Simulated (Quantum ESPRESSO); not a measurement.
# FeBO3: which magnetic order is lowest

Aim: find out which collinear order of FeBO3 costs least.

Main program and level: Quantum ESPRESSO 7.5; PBE with U = 4.5 eV on Fe d (ortho-atomic projectors); plane waves with GBRV 1.5 PBE potentials, no spin-orbit coupling.

This is a report of a sequence of runs, with most program output left out.

### 1. The starting structure

It takes space group R-3c (No. 167, trigonal). Conventional cell: a = 4.626 Å, b = 4.626 Å, c = 14.493 Å, α = 90.00°, β = 90.00°, γ = 120.00°. Nearest to Fe lie 6 O at 2.03 Å. Nearest to B lie 3 O at 1.38 Å. Nearest to O lie 1 B at 1.38 Å and 2 Fe at 2.03 Å. Farther neighbours and most contacts between anions are not listed.

The cell comes from the Crystallography Open Database.

### 2. Run 1, typed as ferro ++

The signs are those of the starting moments on the seeded atoms, the atoms that are given a moment.

Input file pw.in:

```
&CONTROL
  calculation = 'scf'
  prefix = 'pwscf'
  outdir = './tmp'
  pseudo_dir = './pseudo'
  disk_io = 'nowf'
/
&SYSTEM
  ibrav = 0
  celldm(1) = 8
  nat = 10
  ntyp = 3
  ecutwfc = 40
  ecutrho = 280
  nbnd = 54
  occupations = 'smearing'
  smearing = 'fd'
  degauss = 0.00146997
  nspin = 2
  starting_magnetization(1) = 0.25
  starting_magnetization(2) = 0
  starting_magnetization(3) = 0
/
&ELECTRONS
  conv_thr = 2d-08
  electron_maxstep = 150
  mixing_beta = 0.3
/
ATOMIC_SPECIES
Fe     55.8450 fe_pbe_v1.5.uspp.F.UPF
B      10.8100 b_pbe_v1.4.uspp.F.UPF
O      15.9990 o_pbe_v1.2.uspp.F.UPF
CELL_PARAMETERS alat
   0.5463670657824    0.3154451724974    1.1411583635084
  -0.5463670657824    0.3154451724974    1.1411583635084
   0.0000000000000   -0.6308903450185    1.1411583635084
ATOMIC_POSITIONS crystal
Fe      0.0000000000    0.0000000000    0.0000000000
Fe      0.5000000000    0.5000000000    0.5000000000
B       0.2500000000    0.2500000000    0.2500000000
B       0.7500000000    0.7500000000    0.7500000000
O       0.5481000000    0.9519000000    0.2500000000
O       0.2500000000    0.5481000000    0.9519000000
O       0.9519000000    0.2500000000    0.5481000000
O       0.4519000000    0.0481000000    0.7500000000
O       0.7500000000    0.4519000000    0.0481000000
O       0.0481000000    0.7500000000    0.4519000000
K_POINTS automatic
6 6 6 0 0 0
HUBBARD {ortho-atomic}
U Fe-3d 4.5000
```

The run is started by

```console
> OMP_NUM_THREADS=1 mpirun -n 4 pw.x -nk 4 -in pw.in > pw.out
```

Elapsed: 2 min, on 4 MPI ranks of Intel Xeon at 2.70GHz, shared host; peak memory 0.74 GiB; 7.8 min of CPU time.

Spin moment in the atom's sphere by atom:

```tsv
atom	spin moment in the atom's sphere (μB)
Fe1	4.07
Fe2	4.07
B3	0.01
B4	0.01
O5	0.14
O6	0.14
O7	0.14
O8	0.14
O9	0.14
O10	0.14
```

Read from the output:

| Property | Result |
| --- | --- |
| smearing term TS | 0 eV |
| magnetization | 10 μB |
| absolute magnetization | 10.01 μB |
| final state | ferromagnetic |

Spin density in the ac plane of the conventional cell at fractional y = 0.333, with atoms of Fe and B and O within 0.2 Å of it.

Values in units of 1e0 e/Å³, 24 rows by 14 columns, each cell a mean:
```
0.0 0.0 0.0 0.0 0.0 0.0 0.0 0.0 0.0 0.0 0.0 0.0 0.0 0.0
0.0 0.0 0.0 0.2 0.3 0.2 0.0 0.0 0.0 0.0 0.0 0.0 0.0 0.0
0.0 0.0 0.0 0.1 0.2 0.1 0.0 0.1 0.3 0.5 0.3 0.1 0.0 0.0
0.0 0.0 0.0 0.0 0.0 0.0 0.1 0.5 3.3 6.9 4.1 0.8 0.1 0.0
0.0 0.0 0.0 0.0 0.0 0.0 0.1 0.4 2.3 4.6 2.7 0.5 0.1 0.0
0.2 0.2 0.0 0.0 0.0 0.0 0.0 0.0 0.1 0.2 0.1 0.0 0.0 0.2
0.2 0.1 0.0 0.0 0.0 0.0 0.0 0.0 0.0 0.0 0.0 0.0 0.0 0.1
0.0 0.0 0.0 0.0 0.0 0.0 0.0 0.0 0.0 0.0 0.0 0.0 0.0 0.0
0.0 0.0 0.0 0.0 0.0 0.0 0.0 0.0 0.0 0.0 0.0 0.0 0.0 0.0
0.0 0.0 0.0 0.0 0.2 0.3 0.1 0.0 0.0 0.0 0.0 0.0 0.0 0.0
0.0 0.0 0.0 0.0 0.1 0.2 0.1 0.0 0.0 0.0 0.0 0.0 0.0 0.0
0.0 0.0 0.0 0.0 0.0 0.0 0.0 0.0 0.0 0.0 0.0 0.0 0.0 0.0
0.0 0.0 0.0 0.0 0.0 0.0 0.0 0.0 0.0 0.0 0.0 0.0 0.0 0.0
0.3 0.2 0.0 0.0 0.0 0.0 0.0 0.0 0.0 0.0 0.0 0.0 0.0 0.1
0.2 0.1 0.0 0.0 0.0 0.0 0.0 0.1 0.3 0.5 0.3 0.1 0.0 0.1
0.0 0.0 0.0 0.0 0.0 0.0 0.1 0.6 3.4 6.9 4.1 0.7 0.1 0.0
0.0 0.0 0.0 0.0 0.0 0.0 0.0 0.4 2.2 4.6 2.7 0.6 0.1 0.0
0.0 0.0 0.0 0.1 0.3 0.2 0.0 0.0 0.1 0.2 0.1 0.0 0.0 0.0
0.0 0.0 0.0 0.1 0.2 0.1 0.0 0.0 0.0 0.0 0.0 0.0 0.0 0.0
0.0 0.0 0.0 0.0 0.0 0.0 0.0 0.0 0.0 0.0 0.0 0.0 0.0 0.0
0.0 0.0 0.0 0.0 0.0 0.0 0.0 0.0 0.0 0.0 0.0 0.0 0.0 0.0
0.2 0.0 0.0 0.0 0.0 0.0 0.0 0.0 0.0 0.0 0.0 0.0 0.1 0.2
0.1 0.0 0.0 0.0 0.0 0.0 0.0 0.0 0.0 0.0 0.0 0.0 0.0 0.2
0.0 0.0 0.0 0.0 0.0 0.0 0.0 0.0 0.0 0.0 0.0 0.0 0.0 0.0
```
Columns run along a (4.6 Å), rows up along c (14.5 Å), edges of the conventional cell, whose origin can differ from the input's. Atoms in or near the plane, at fractional coordinates: Fe at (0.67, 0.83), Fe at (0.67, 0.33), B at (0.67, 0.08), B at (0.67, 0.58), O at (0.96, 0.08), O at (0.00, 0.75), O at (0.04, 0.42), O at (0.37, 0.58), O at (0.33, 0.92), O at (0.30, 0.25).

Valence density in the ac plane of the conventional cell at fractional y = 0.333, with atoms of Fe and B and O within 0.2 Å of it. It is the smooth field of the valence electrons, not physical close to the nuclei.

Ten steps, logarithmic in the rise over the least value, from '0' (0 e/Å³) to '9' (20 e/Å³), each cell a mean:
```
00123310000000
01367642000000
01356642343100
00012224899510
32100013798423
76410001122246
65310000000135
22100000000011
00023332111100
00146764322210
00136654322210
00012211000000
33100000000012
76410000000146
65310001343235
21100014899522
00123324898410
01367642222100
01356631000000
00112110000000
32100001111223
74200012223467
64100012222456
21000000000112
```
Columns run along a (4.6 Å), rows up along c (14.5 Å), edges of the conventional cell, whose origin can differ from the input's. Atoms in or near the plane, at fractional coordinates: Fe at (0.67, 0.83), Fe at (0.67, 0.33), B at (0.67, 0.08), B at (0.67, 0.58), O at (0.96, 0.08), O at (0.00, 0.75), O at (0.04, 0.42), O at (0.37, 0.58), O at (0.33, 0.92), O at (0.30, 0.25).

### 3. Run 2, typed as antiferro q=(0,1/2,1/2) +−−+

The cell is doubled to 20 atoms to hold this order. The wavevector q is in fractions of the reciprocal vectors of the crystal's primitive cell, as the cells of these inputs are built from it; moments change sign between cells as cos(2π q·R).

Input file pw.in:

```
&CONTROL
  calculation = 'scf'
  prefix = 'pwscf'
  outdir = './tmp'
  pseudo_dir = './pseudo'
  disk_io = 'nowf'
/
&SYSTEM
  ibrav = 0
  celldm(1) = 8
  nat = 20
  ntyp = 4
  ecutwfc = 40
  ecutrho = 280
  nbnd = 96
  occupations = 'smearing'
  smearing = 'fd'
  degauss = 0.00146997
  nspin = 2
  starting_magnetization(1) = 0.25
  starting_magnetization(2) = -0.25
  starting_magnetization(3) = 0
  starting_magnetization(4) = 0
/
&ELECTRONS
  conv_thr = 4d-08
  electron_maxstep = 150
  mixing_beta = 0.3
/
ATOMIC_SPECIES
Fe1    55.8450 fe_pbe_v1.5.uspp.F.UPF
Fe2    55.8450 fe_pbe_v1.5.uspp.F.UPF
B      10.8100 b_pbe_v1.4.uspp.F.UPF
O      15.9990 o_pbe_v1.2.uspp.F.UPF
CELL_PARAMETERS alat
   0.5463670657824    0.3154451724974    1.1411583635084
  -1.0927341315649    0.6308903449948    2.2823167270168
  -0.5463670657824   -0.3154451725210    2.2823167270168
ATOMIC_POSITIONS crystal
Fe1     0.0000000000    0.0000000000    0.0000000000
Fe2     0.0000000000    0.5000000000    0.0000000000
Fe2     0.5000000000    0.0000000000    0.5000000000
Fe1     0.5000000000    0.5000000000    0.5000000000
B       0.2500000000    0.0000000000    0.2500000000
B       0.2500000000    0.5000000000    0.2500000000
B       0.7500000000    0.0000000000    0.7500000000
B       0.7500000000    0.5000000000    0.7500000000
O       0.5481000000    0.3509500000    0.2500000000
O       0.5481000000    0.8509500000    0.2500000000
O       0.2500000000    0.7981000000    0.9519000000
O       0.2500000000    0.2981000000    0.9519000000
O       0.9519000000    0.8509500000    0.5481000000
O       0.9519000000    0.3509500000    0.5481000000
O       0.4519000000    0.6490500000    0.7500000000
O       0.4519000000    0.1490500000    0.7500000000
O       0.7500000000    0.2019000000    0.0481000000
O       0.7500000000    0.7019000000    0.0481000000
O       0.0481000000    0.1490500000    0.4519000000
O       0.0481000000    0.6490500000    0.4519000000
K_POINTS automatic
6 3 6 0 0 0
HUBBARD {ortho-atomic}
U Fe1-3d 4.5000
U Fe2-3d 4.5000
```

Wall time 19 min (4 MPI ranks); peak memory 1.9 GiB.

Spin moment in the atom's sphere by atom:

```tsv
atom	spin moment in the atom's sphere (μB)
Fe1	4.05
Fe2	-4.05
Fe3	-4.05
Fe4	4.05
B5	0.00
B6	0.00
B7	0.00
B8	0.00
O9	-0.11
O10	0.11
O11	0.00
O12	0.00
O13	-0.11
O14	0.11
O15	-0.11
O16	0.11
O17	0.00
O18	0.00
O19	-0.11
O20	0.11
```

Numbers from this step:

* smearing term TS: 4.87e-16 eV
* magnetization: 0 μB
* absolute magnetization: 19.04 μB
* final state: antiferromagnetic

Spin density in the bc plane at fractional x = 0.000, with atoms of Fe and O within 0.2 Å of it.

Ten even steps from '_' (-9.22 × 1e0 e/Å³) to '@' (8.16 × 1e0 e/Å³), each cell a mean:
```
@@@@**++++++++++++++++++++++==::__::==++++++++++++++++++++++**
**####**++++++++++++++++++++++++--::--==++++++++++++++++++++++
++++****++++++++++++++++++++++++++======++++++++++++++++++++++
++++++++++++++++++++++++++++++++++++++====++++++++++++++++++++
++++++++++++++++++++++++++++++++++++++++++++++++++++++++++++++
++++++++++++++++++++++++++++++++++++++++++++++++++++++++++++++
++++++++++++++++++++++++++++++++++++++++++++++++++++++++++++++
++++++++++++++++++++++++++++++++++++++++++++++++++++++++++++++
++++++++++++++++++++++++++++++++++++++++++++++++++++++++++++++
++++++++++++++++++++++++++++++++++++++++++++++++++++++++++++++
++++++++++++++++++++++++++++++++++++++++++++++++++++++++++++++
++++++++++++++++++++++++++++++++++++++++++++++++++++++++++++++
++++++++++++++++++++++++++++++++++++++++++++++++++++++++++++++
++++++++++++++++++++++++++++++++++++++++++++++++++++++++++++++
++++++++++++++++++++++++++++++++++++++++++++++++++++++++++++++
++++++++++++++++++++++++++++++++++++++++++++++++++++++++++++++
++++++++++++++++++++++++++++++++++++++++++++++++++++++++++++++
++++++++++++++++++++++++++++++++++++++++++++++++++++++++++++++
++++++++++++++++++++++++++++++++++++++++++++++++++++++++++++++
++++++++++++++++++++++++++++++++++++++++++++++++++++++++++++++
++++++++++++++++++++++======++++++++++++++++++++++++++++++++++
++++++++++++++++++++++++==--==++++++++++++++++++++++++++##**++
**++++++++++++++++++++++==--..--==++++++++++++++++++++++**%%%%
@@**++++++++++++++++++++++==::__::==++++++++++++++++++++++**@@
```
Columns run along b (11.0 Å), rows up along c (10.0 Å). Atoms in or near the plane, at fractional coordinates: Fe at (0.00, 0.00), Fe at (0.50, 0.00), O at (0.85, 0.55), O at (0.35, 0.55), O at (0.15, 0.45), O at (0.65, 0.45).

Valence density in the bc plane at fractional x = 0.000, with atoms of Fe and O within 0.2 Å of it. It is the smooth field of the valence electrons, not physical close to the nuclei.

Ten steps, logarithmic in the rise over the least value, from '_' (0 e/Å³) to '@' (22 e/Å³), each cell a mean:
```
@@@@##--........____........++@@@@@@++::......______......::##
**@@@@**::........______......==%%@@%%==........________....::
..==####++::........____________--**##**--........____________
__..--====--........______________..==++==::........__________
______..::--..______..______________..::--::..______..________
______..::::::..________....__________..::::..________....____
________..::--::..______........________::----::________......
::..______::--==--..______..::::..______..--====::..____..::::
----::______::==++==::______::------..____..==++++--..____..--
==++==--..__..--++**++--..__..--==++==::____::==****==::____::
::==****==..__..--**##**==..__..--++**++::____::++####++::____
__::++##**==::__..--**##**==..__..==**##++--..__::++####++::__
____::++####++::__..--++****--..__..==**##**--..__::==****++::
::____::++****++::____::==++++--..__..--**##**--..__..--++++==
--..____::==****==::____..--====::..__..--++**++--..__..::====
--::..____..--====--..____..::----..______::==++==::______..--
..::..______..::----::..______..::::..______..------..______..
__......________..::::..__________......______..::::::..______
______....______..::::::..____________..________..::::..______
__________....____..----::..______________..____..::----::____
____________........::++**++::____________..........==****--..
..____________........==##%%##--..__________........::++%%%%++
**::......______......::++@@@@%%==......______........--##@@@@
@@##--......______......::++@@@@@@++........______......--##@@
```
Columns run along b (11.0 Å), rows up along c (10.0 Å). Atoms in or near the plane, at fractional coordinates: Fe at (0.00, 0.00), Fe at (0.50, 0.00), O at (0.85, 0.55), O at (0.35, 0.55), O at (0.15, 0.45), O at (0.65, 0.45).

(Continued in part 2 of 2.)

[Logs and program files are shortened in this print: banners, set-up blocks, solver, clock and traceback lines can be left out without a mark of their own.]

[Logs are printed without paths, hosts, clocks, repeated set-up lines and the standing remarks that a program may print on its own settings, such as how far it seeks lower states.]

[Hosts, paths, dates, database ids (printed as entryN), source tags and the programs' standing remarks are cut or masked in the printed files.]

[Where a cell is said to come from a database of computed structures, the database is the Materials Project.]
